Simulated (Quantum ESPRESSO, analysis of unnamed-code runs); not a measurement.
## V_N in AlN (P6_3mc): configuration coordinates (+1/0) (Quantum ESPRESSO)

How strongly does a change of charge (+1/0) at V_N couple to the lattice of AlN (P6_3mc)? Model: a cell of 72 host atoms with 1 N taken out.

Main program and level: Quantum ESPRESSO 7.5; Quantum ESPRESSO plane-wave DFT, LDA, GBRV 1.5 LDA potentials; two charge states of a defect supercell and the line between their minima.

## Step 1: The starting structure

The cell holds 71 atoms: 36 Al and 35 N. Cell: a = 9.277 Å, b = 9.277 Å, c = 9.906 Å, α = 90.0°, β = 90.0°, γ = 120.0°. It derives from AlN. Nearest the centre at fractional (0.556, 0.444, 0.440): Al57 at 1.88 Å, Al26 at 1.88 Å, Al34 at 1.90 Å, Al33 at 1.92 Å, N59 at 3.02 Å, N39 at 3.05 Å, N28 at 3.05 Å, N32 at 3.06 Å. The cell carries charge +1.

The host's cell was relaxed beforehand at this level; the supercell's shortest repeat is 9.3 Å, and it is sampled at the zone centre.

## Step 2: Relaxation at charge +1

Each charge is relaxed from slightly displaced atoms, without symmetry and at a held total moment; a net charge is offset by a uniform background.

The input, pw.in:

```
&CONTROL
  calculation = 'relax'
  prefix = 'pwscf'
  outdir = './tmp'
  pseudo_dir = './pseudo'
  tprnfor = .true.
  disk_io = 'low'
  nstep = 90
  forc_conv_thr = 0.00047
  etot_conv_thr = 0.0001
/
&SYSTEM
  ibrav = 0
  nat = 71
  ntyp = 2
  ecutwfc = 45
  ecutrho = 360
  nbnd = 149
  occupations = 'smearing'
  smearing = 'fd'
  degauss = 0.00073499
  tot_charge = 1
  nosym = .true.
/
&ELECTRONS
  conv_thr = 7d-08
  electron_maxstep = 100
  mixing_beta = 0.5
/
&IONS
  ion_dynamics = 'bfgs'
/
ATOMIC_SPECIES
Al    26.9815 al_lda_v1.uspp.F.UPF
N     14.0070 n_lda_v1.2.uspp.F.UPF
CELL_PARAMETERS angstrom
   9.2774095709   -0.0000000020    0.0000000000
  -4.6387049355    8.0344724540    0.0000000000
   0.0000000000    0.0000000000    9.9064715423
ATOMIC_POSITIONS crystal
Al     0.2225030846    0.1116688545    0.2491642411
Al     0.1092467488    0.2213733734    0.4980778168
N      0.2235705263    0.1136132318    0.4396753896
N      0.1105651638    0.2231367365    0.1909610545
Al     0.2215240892    0.1093739679    0.7495350381
[... 2 atom lines left out ...]
N      0.1095478745    0.2198559576    0.6908314080
Al     0.2223011674    0.4440954516    0.2457685489
[... 1 atom line left out ...]
N      0.2193022810    0.4435524994    0.4389390338
[... 1 atom line left out ...]
Al     0.2229951994    0.4460955596    0.7486956647
[... 11 atom lines left out ...]
Al     0.5547158743    0.1109294797    0.2514826541
Al     0.4452536463    0.2216113305    0.4990212466
N      0.5565732137    0.1139554711    0.4397725709
N      0.4442825776    0.2228804913    0.1902378039
Al     0.5541966247    0.1090311966    0.7495618847
[... 2 atom lines left out ...]
N      0.4461405131    0.2222121426    0.6913040051
Al     0.5537920190    0.4450916794    0.2470231160
Al     0.4408694388    0.5549871120    0.4982166942
N      0.4468051190    0.5597464167    0.1891613065
Al     0.5547384855    0.4448279233    0.7503258320
[... 2 atom lines left out ...]
N      0.4435171584    0.5535868811    0.6908141083
Al     0.5550757889    0.7795925816    0.2498711786
[... 1 atom line left out ...]
N      0.5512693957    0.7756654896    0.4409700680
[... 1 atom line left out ...]
Al     0.5559898221    0.7761992716    0.7507588486
[... 4 atom lines left out ...]
Al     0.7755727947    0.2198367677    0.5014827363
[... 1 atom line left out ...]
N      0.7763500904    0.2216123166    0.1895723895
[... 4 atom lines left out ...]
Al     0.8862230958    0.4411566989    0.2506921280
Al     0.7778065612    0.5556889354    0.4984402089
N      0.8891207770    0.4434375994    0.4402042913
N      0.7748507020    0.5532851473    0.1924428811
Al     0.8883412647    0.4449889975    0.7495281659
[... 2 atom lines left out ...]
N      0.7803152331    0.5568260402    0.6909999886
Al     0.8866876536    0.7751977030    0.2510170720
Al     0.7792090099    0.8886261937    0.5003998299
N      0.8909282432    0.7793295608    0.4418157935
[... 4 atom lines left out ...]
N      0.7785415861    0.8904566236    0.6879316949
K_POINTS gamma
```

On the command line:

```console
$ OMP_NUM_THREADS=1 mpirun -n 4 pw.x -in pw.in > pw.out
```

The log of the run:

```text
[shortened: banners, details of potentials and solvers, and blank lines are left out]
     gamma-point specific algorithms are used
     bravais-lattice index     =            0
     lattice parameter (alat)  =      17.5318  a.u.
     unit-cell volume          =    4983.1010 (a.u.)^3
     number of atoms/cell      =           71
     number of atomic types    =            2
     number of electrons       =       282.00
     number of Kohn-Sham states=          149
     kinetic-energy cutoff     =      45.0000  Ry
     charge density cutoff     =     360.0000  Ry
     scf convergence threshold =      7.0E-08
     mixing beta               =       0.5000
     number of iterations used =            8  plain     mixing
     energy convergence thresh.=      1.0E-04
     force convergence thresh. =      4.7E-04
     Exchange-correlation= SLA  PZ   NOGX NOGC
                           (   1   1   0   0   0   0   0)
     nstep                     =           90
     crystal axes: (cart. coord. in units of alat)
               a(1) = (   1.000000  -0.000000   0.000000 )
               a(2) = (  -0.500000   0.866025   0.000000 )
               a(3) = (   0.000000   0.000000   1.067806 )
     PseudoPot. # 1 for Al read from file:
     al_lda_v1.uspp.F.UPF
     Pseudo is Ultrasoft + core correction, Zval =  3.0
[...]
PseudoPot. # 2 for N  read from file:
     n_lda_v1.2.uspp.F.UPF
     Pseudo is Ultrasoft + core correction, Zval =  5.0
     atomic species   valence    mass     pseudopotential
     Al                3.00    26.98150     Al( 1.00)
     N                 5.00    14.00700     N ( 1.00)
     No symmetry found
     site n.     atom                  positions (alat units)
         1        Al     tau(   1) = (   0.1666687   0.0967081   0.2660590  )
         2        Al     tau(   2) = (  -0.0014399   0.1917150   0.5318504  )
         3        N      tau(   3) = (   0.1667639   0.0983919   0.4694879  )
         4        N      tau(   4) = (  -0.0010032   0.1932421   0.2039093  )
[...]
number of k points=     1  Fermi-Dirac smearing, width (Ry)=  0.0007
                       cart. coord. in units 2pi/alat
        k(    1) = (   0.0000000   0.0000000   0.0000000), wk =   2.0000000
     Dense  grid:   287232 G-vectors     FFT dimensions: ( 108, 108, 120)
     Smooth grid:   101602 G-vectors     FFT dimensions: (  75,  75,  80)
     starting charge     282.9208, renormalised to     282.0000
     Self-consistent Calculation
     iteration #  1     ecut=    45.00 Ry     beta= 0.50
     total energy              =    -945.50199599 Ry
     estimated scf accuracy    <      23.60276487 Ry
     iteration #  2     ecut=    45.00 Ry     beta= 0.50
     total energy              =    -952.45765800 Ry
     estimated scf accuracy    <       2.83605988 Ry
     iteration #  3     ecut=    45.00 Ry     beta= 0.50
     total energy              =    -952.70767971 Ry
     estimated scf accuracy    <       0.25870406 Ry
[...]
c_bands:  1 eigenvalues not converged
[...]
[... 70 further cycles ...]
[...]
estimated scf accuracy    <       0.00000022 Ry
     iteration #  4     ecut=    45.00 Ry     beta= 0.50
     total energy              =    -952.79980494 Ry
     estimated scf accuracy    <       0.00000002 Ry
     iteration #  5     ecut=    45.00 Ry     beta= 0.50
     total energy              =    -952.79980494 Ry
     estimated scf accuracy    <          3.4E-09 Ry
     iteration #  6     ecut=    45.00 Ry     beta= 0.50
     End of self-consistent calculation
          k = 0.0000 0.0000 0.0000 ( 12749 PWs)   bands (ev):
    -8.1843  -7.2913  -7.2519  -6.9550  -6.9539  -6.8945  -6.8937  -6.8402
    -6.7752  -6.2621  -6.2612  -6.2570  -6.2332  -6.2324  -6.2212  -6.2204
    -6.1417  -6.1409  -6.1366  -6.1312  -5.9739  -5.8280  -5.6532  -5.5477
    -5.5472  -5.4698  -5.4693  -5.4292  -5.4255  -5.4160  -5.3661  -5.3654
[...]
the Fermi energy is     7.5949 ev
!    total energy              =    -952.79980483 Ry
     estimated scf accuracy    <          2.5E-10 Ry
     smearing contrib. (-TS)   =       0.00000000 Ry
     internal energy E=F+TS    =    -952.79980483 Ry
     The total energy is F=E-TS. E is the sum of the following terms:
     one-electron contribution =     -51.98809348 Ry
     hartree contribution      =     206.10499207 Ry
     xc contribution           =    -346.73178747 Ry
     ewald contribution        =    -760.18491594 Ry
     convergence has been achieved in   6 iterations
     Forces acting on atoms (cartesian axes, Ry/au):
     atom    1 type  1   force =    -0.00012895   -0.00018182    0.00018705
     atom    2 type  1   force =    -0.00008874   -0.00001129   -0.00017107
     atom    3 type  2   force =     0.00004558    0.00008515   -0.00002730
     atom    4 type  2   force =     0.00028118    0.00013433    0.00003548
[...]
Total force =     0.002306     Total SCF correction =     0.000025
     Energy error            =      1.2E-05 Ry
     Gradient error          =      5.4E-04 Ry/Bohr
     number of scf cycles    =  12
     number of bfgs steps    =  11
     energy             old  =    -952.7997929447 Ry
     energy             new  =    -952.7998048291 Ry
     CASE: energy            _new < energy            _old
     new trust radius        =       0.0030783451 bohr
     new conv_thr            =       0.0000000007 Ry
ATOMIC_POSITIONS (crystal)
Al               0.2206184493        0.1108534208        0.2483854115
Al               0.1096634185        0.2217179896        0.4999851401
N                0.2221349501        0.1123786727        0.4401077028
N                0.1105631527        0.2222579156        0.1903792840
[...]
Self-consistent Calculation
     iteration #  1     ecut=    45.00 Ry     beta= 0.50
     total energy              =    -952.79981201 Ry
     estimated scf accuracy    <       0.00000544 Ry
     iteration #  2     ecut=    45.00 Ry     beta= 0.50
     total energy              =    -952.79981273 Ry
     estimated scf accuracy    <       0.00000070 Ry
     iteration #  3     ecut=    45.00 Ry     beta= 0.50
     total energy              =    -952.79981297 Ry
     estimated scf accuracy    <       0.00000016 Ry
     iteration #  4     ecut=    45.00 Ry     beta= 0.50
     total energy              =    -952.79981300 Ry
     estimated scf accuracy    <       0.00000001 Ry
     iteration #  5     ecut=    45.00 Ry     beta= 0.50
     total energy              =    -952.79981300 Ry
     estimated scf accuracy    <          2.8E-09 Ry
     iteration #  6     ecut=    45.00 Ry     beta= 0.50
     End of self-consistent calculation
          k = 0.0000 0.0000 0.0000 ( 12749 PWs)   bands (ev):
    -8.1843  -7.2916  -7.2519  -6.9553  -6.9544  -6.8944  -6.8936  -6.8397
    -6.7757  -6.2627  -6.2620  -6.2576  -6.2334  -6.2325  -6.2211  -6.2202
    -6.1412  -6.1406  -6.1361  -6.1306  -5.9740  -5.8281  -5.6536  -5.5480
    -5.5477  -5.4695  -5.4694  -5.4291  -5.4253  -5.4158  -5.3660  -5.3655
[...]
the Fermi energy is     7.5948 ev
!    total energy              =    -952.79981300 Ry
     estimated scf accuracy    <          1.9E-10 Ry
     smearing contrib. (-TS)   =       0.00000000 Ry
     internal energy E=F+TS    =    -952.79981300 Ry
     The total energy is F=E-TS. E is the sum of the following terms:
     one-electron contribution =     -51.98152987 Ry
     hartree contribution      =     206.10166798 Ry
     xc contribution           =    -346.73189733 Ry
     ewald contribution        =    -760.18805378 Ry
     convergence has been achieved in   6 iterations
     Forces acting on atoms (cartesian axes, Ry/au):
     atom    1 type  1   force =    -0.00013193   -0.00006000    0.00012121
     atom    2 type  1   force =    -0.00005973    0.00007474   -0.00011378
     atom    3 type  2   force =     0.00000645    0.00007046   -0.00010669
     atom    4 type  2   force =     0.00019702    0.00013217    0.00001751
[...]
Total force =     0.001812     Total SCF correction =     0.000021
     Energy error            =      8.2E-06 Ry
     Gradient error          =      3.8E-04 Ry/Bohr
     bfgs converged in  13 scf cycles and  12 bfgs steps
     (criteria: energy <  1.0E-04 Ry, force <  4.7E-04 Ry/Bohr)
     End of BFGS Geometry Optimization
     Final energy             =    -952.7998129977 Ry
Begin final coordinates
ATOMIC_POSITIONS (crystal)
Al               0.2206184493        0.1108534208        0.2483854115
Al               0.1096634185        0.2217179896        0.4999851401
N                0.2221349501        0.1123786727        0.4401077028
N                0.1105631527        0.2222579156        0.1903792840
[...]
End final coordinates
   JOB DONE.
```

The job ended after 5.5 min (4 MPI ranks of Arm Neoverse N1, shared host; peak memory 1.1 GiB; 22 min of CPU time).

The steps of the relaxation:

```
step  energy less that of the first step (eV)
   0                                   0.0000
   1                                  -0.4970
   2                                  -0.5780
   3                                  -0.5923
   4                                  -0.6012
   5                                  -0.6051
   6                                  -0.6075
   7                                  -0.6088
   8                                  -0.6096
   9                                  -0.6100
  10                                  -0.6102
  11                                  -0.6104
  12                                  -0.6105
```

The atoms that moved most (Å):

```
atom      dx      dy      dz  length
Al33   0.015  -0.004  -0.074   0.076
  N7   0.028   0.020   0.032   0.047
 N35  -0.008  -0.033   0.027   0.044
 N43   0.027  -0.013   0.030   0.042
Al57   0.031   0.019   0.022   0.042
Al26  -0.014  -0.035   0.016   0.041
Al64   0.002   0.031  -0.026   0.041
 N42   0.037   0.015  -0.009   0.040
```

Levels next to the filling edge at the end (bands from 1, the run's own zero):

```
spin  band  energy (eV)  filled by count
both   137        6.444              yes
both   138        6.761              yes
both   139        6.762              yes
both   140        6.929              yes
both   141        6.956              yes
both   142       10.985               no
both   143       11.332               no
both   144       11.335               no
both   145       11.522               no
both   146       11.917               no
```

From the first step to the last the energy fell by 0.610 eV, and the largest move was 0.08 Å (Al33).

## Step 3: Relaxation at charge 0

The state with one electron more starts from the ideal cell with other random displacements.

The input, pw.in:

```
&CONTROL
  calculation = 'relax'
  prefix = 'pwscf'
  outdir = './tmp'
  pseudo_dir = './pseudo'
  tprnfor = .true.
  disk_io = 'low'
  nstep = 90
  forc_conv_thr = 0.00047
  etot_conv_thr = 0.0001
/
&SYSTEM
  ibrav = 0
  nat = 71
  ntyp = 2
  ecutwfc = 45
  ecutrho = 360
  nbnd = 150
  occupations = 'smearing'
  smearing = 'fd'
  degauss = 0.00073499
  nspin = 2
  starting_magnetization(1) = 0.1667
  starting_magnetization(2) = 0.1
  tot_magnetization = 1
  nosym = .true.
/
&ELECTRONS
  conv_thr = 7d-08
  electron_maxstep = 100
  mixing_beta = 0.3
/
&IONS
  ion_dynamics = 'bfgs'
/
ATOMIC_SPECIES
Al    26.9815 al_lda_v1.uspp.F.UPF
N     14.0070 n_lda_v1.2.uspp.F.UPF
CELL_PARAMETERS angstrom
   9.2774095709   -0.0000000020    0.0000000000
  -4.6387049355    8.0344724540    0.0000000000
   0.0000000000    0.0000000000    9.9064715423
ATOMIC_POSITIONS crystal
Al     0.2190527921    0.1115952096    0.2496465375
Al     0.1107496594    0.2222941660    0.4982763703
[... 23 atom lines left out ...]
Al     0.4431831770    0.2214951744    0.4968284692
[... 5 atom lines left out ...]
N      0.4453267278    0.2223483372    0.6898964946
Al     0.5536999914    0.4443196158    0.2509021897
Al     0.4435976512    0.5551313049    0.4992446483
N      0.4431345989    0.5525814767    0.1900642387
[... 21 atom lines left out ...]
Al     0.7760245802    0.5557727867    0.4978366609
[... 13 atom lines left out ...]
N      0.7781998669    0.8865519404    0.6920441958
K_POINTS gamma
```

The log of the run:

```text
[shortened: banners, details of potentials and solvers, and blank lines are left out]
[banner, memory and clock lines left out]
     gamma-point specific algorithms are used
     one sub-group per band group will be used
     bravais-lattice index     =            0
     lattice parameter (alat)  =      17.5318  a.u.
     unit-cell volume          =    4983.1010 (a.u.)^3
     number of atoms/cell      =           71
     number of atomic types    =            2
     number of electrons       =       283.00 (up: 142.00, down: 141.00)
     number of Kohn-Sham states=          150
     kinetic-energy cutoff     =      45.0000  Ry
     charge density cutoff     =     360.0000  Ry
     scf convergence threshold =      7.0E-08
     mixing beta               =       0.3000
     number of iterations used =            8  plain     mixing
     energy convergence thresh.=      1.0E-04
     force convergence thresh. =      4.7E-04
     Exchange-correlation= SLA  PZ   NOGX NOGC
                           (   1   1   0   0   0   0   0)
     nstep                     =           90
     crystal axes: (cart. coord. in units of alat)
               a(1) = (   1.000000  -0.000000   0.000000 )
               a(2) = (  -0.500000   0.866025   0.000000 )
               a(3) = (   0.000000   0.000000   1.067806 )
     PseudoPot. # 1 for Al read from file:
     al_lda_v1.uspp.F.UPF
     Pseudo is Ultrasoft + core correction, Zval =  3.0
[...]
PseudoPot. # 2 for N  read from file:
     n_lda_v1.2.uspp.F.UPF
     Pseudo is Ultrasoft + core correction, Zval =  5.0
     atomic species   valence    mass     pseudopotential
[...]
number of bfgs steps    =  10
     energy             old  =    -952.0105429825 Ry
     energy             new  =    -952.0105712613 Ry
     CASE: energy            _new < energy            _old
     new trust radius        =       0.0015447274 bohr
[...]
ATOMIC_POSITIONS (crystal)
Al               0.2232474131        0.1118918208        0.2485789073
[...]
Self-consistent Calculation
     iteration #  1     ecut=    45.00 Ry     beta= 0.30
     total energy              =    -952.01058293 Ry
     estimated scf accuracy    <       0.00000704 Ry
     total magnetization       =     1.00 Bohr mag/cell
[...]
iteration #  6     ecut=    45.00 Ry     beta= 0.30
[...]
k = 0.0000 0.0000 0.0000 ( 12749 PWs)   bands (ev):
    -8.2003  -7.2914  -7.2622  -6.9320  -6.9315  -6.9164  -6.9156  -6.9105
[...]
k = 0.0000 0.0000 0.0000 ( 12749 PWs)   bands (ev):
    -8.1905  -7.2744  -7.2591  -6.9191  -6.9178  -6.9107  -6.9089  -6.9087
[...]
the spin up/dw Fermi energies are    10.9228    7.6085 ev
!    total energy              =    -952.01058284 Ry
     estimated scf accuracy    <          6.9E-10 Ry
[...]
total magnetization       =     1.00 Bohr mag/cell
     absolute magnetization    =     1.06 Bohr mag/cell
     convergence has been achieved in   6 iterations
     Forces acting on atoms (cartesian axes, Ry/au):
     atom    1 type  1   force =    -0.00002504   -0.00010198    0.00020057
[...]
Total force =     0.002068     Total SCF correction =     0.000039
[...]
bfgs converged in  12 scf cycles and  11 bfgs steps
[...]
End of BFGS Geometry Optimization
     Final energy             =    -952.0105828444 Ry
[...]
ATOMIC_POSITIONS (crystal)
Al               0.2232474131        0.1118918208        0.2485789073
```

It took 10 min on 4 MPI ranks; peak memory 1.3 GiB.

Relaxation path:

```
step  energy less that of the first step (eV)
   0                                   0.0000
   1                                  -0.4633
   2                                  -0.5849
   3                                  -0.6138
   4                                  -0.6347
   5                                  -0.6530
   6                                  -0.6614
   7                                  -0.6653
   8                                  -0.6683
   9                                  -0.6692
  10                                  -0.6696
  11                                  -0.6697
```

The atoms that moved most (Å):

```
atom      dx      dy      dz  length
Al33   0.024  -0.007  -0.098   0.101
Al26   0.005   0.058   0.058   0.083
Al34   0.048  -0.024   0.052   0.075
Al57  -0.033  -0.030   0.048   0.066
 N28  -0.011  -0.023  -0.051   0.057
Al30  -0.024  -0.017  -0.043   0.052
 N59   0.022  -0.001  -0.046   0.051
 N58  -0.045  -0.020  -0.011   0.050
```

(Part 1 of 2 ends here.)

[Logs are printed without paths, hosts, clocks, repeated set-up lines and the standing remarks that a program may print on its own settings, such as how far it seeks lower states.]

[Hosts, paths, dates, database ids (printed as entryN), source tags and the programs' standing remarks are cut or masked in the printed files.]
